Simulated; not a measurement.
## LiHg (Pm-3m): vibrational entropy S against temperature, fitted and tested on a withheld row

The database entry behind the starting cell differs from later determinations by our own check (0.1 to 0.3 % short, probably kX units), so it need not match the best structure at ambient conditions.

System: LiHg (Pm-3m), 1 Li and 1 Hg in the cell. Cell as run: a = 3.257, b = 3.257, c = 3.257 Å, angles 90.0, 90.0, 90.0°, 2 atoms. From the study “Lattice dynamics of LiHg (Pm-3m)”.

Method: DFT PBEsol, scalar-relativistic, plane waves, PAW; PAW set soft_1. Settings shared by all rows: cutoff 420 eV, 12×12×12 k-mesh, 4×4×4 q-mesh, Methfessel-Paxton occupations, smearing width 0.2 eV, PAW set soft 1. The phonon runs are without spin polarisation, although the cell has an odd electron count. Spin-orbit coupling is left out, which can matter for the heavy elements here. These are harmonic frequencies at zero temperature: anharmonic shifts, linewidths and thermal expansion are left out.

Harmonic thermodynamic functions per atom, from the density of states. Interpolated from a 4×4×4 q mesh.

The table, with one value held back:

```tsv
temperature (K)	vibrational entropy S (J/mol-atom/K)
0	0.00
50	9.52
100	18.28
200	30.85
300	39.77
400	46.49
500	51.84
600	56.26
700	60.04
800	63.32
900	66.22
1000	?
```

Choose a law, fit it, and give the withheld vibrational entropy S (temperature = 1000 K).

**Law.** At high temperature the harmonic entropy is S = 3R [ln(T/θ₀) + 1] + b/T², with kθ₀ the geometric mean of ħω, so S − 3R ln T is a straight line in 1/T² (3R = 24.943 J/(mol K), T in K). Only rows from 300 K up are used. In symbols, S − 3R ln T = c0 + c1 (10⁴/T²), with vibrational entropy S in J/mol-atom/K.

**Fit.** Least squares on 7 rows: the means are 0.0413953 for 10⁴/T² and -103.167 for S − 3R ln T; the sums about the means are Sxx = 0.00744136 and Sxy = 0.0716231. So c1 = Sxy/Sxx = 9.625 and c0 = -103.167 − c1 × 0.0413953 = -103.566.

```tsv
temperature (K)	10⁴/T²	S − 3R ln T	computed	fit	computed − fit
300	0.11111	-102.5017	39.77	39.775	-0.005
400	0.0625	-102.9575	46.49	46.483	0.007
500	0.04	-103.1735	51.84	51.832	0.008
600	0.027778	-103.3012	56.26	56.263	-0.003
700	0.020408	-103.3662	60.04	60.037	0.003
800	0.015625	-103.4169	63.32	63.321	-0.001
900	0.012346	-103.4549	66.22	66.228	-0.008
```

The intercept is 3R (1 − ln θ₀), so θ₀ = exp(1 − c0/3R) = 173 K, or 120 cm⁻¹.

**Prediction.** At temperature = 1000 K, 10⁴/T² = 0.01, the fit gives S − 3R ln T = -103.4698, so the law predicts 68.833 J/mol-atom/K. The computed value is 68.83 J/mol-atom/K, within one unit of its last digit of the prediction. The row lies beyond the fitted rows, so this is an extrapolation.

The run (DFPT phonons, PBEsol, LiHg, 2 atoms, k-mesh 12×12×12, cutoff 420 eV, q-mesh 4×4×4) took 2.8 min on 4 threads of Arm Neoverse V2, shared host.

[Logs are printed without paths, hosts, clocks, repeated set-up lines and the standing remarks that a program may print on its own settings, such as how far it seeks lower states.]

[Hosts, paths, dates, database ids (printed as entryN), source tags and the programs' standing remarks are cut or masked in the printed files.]
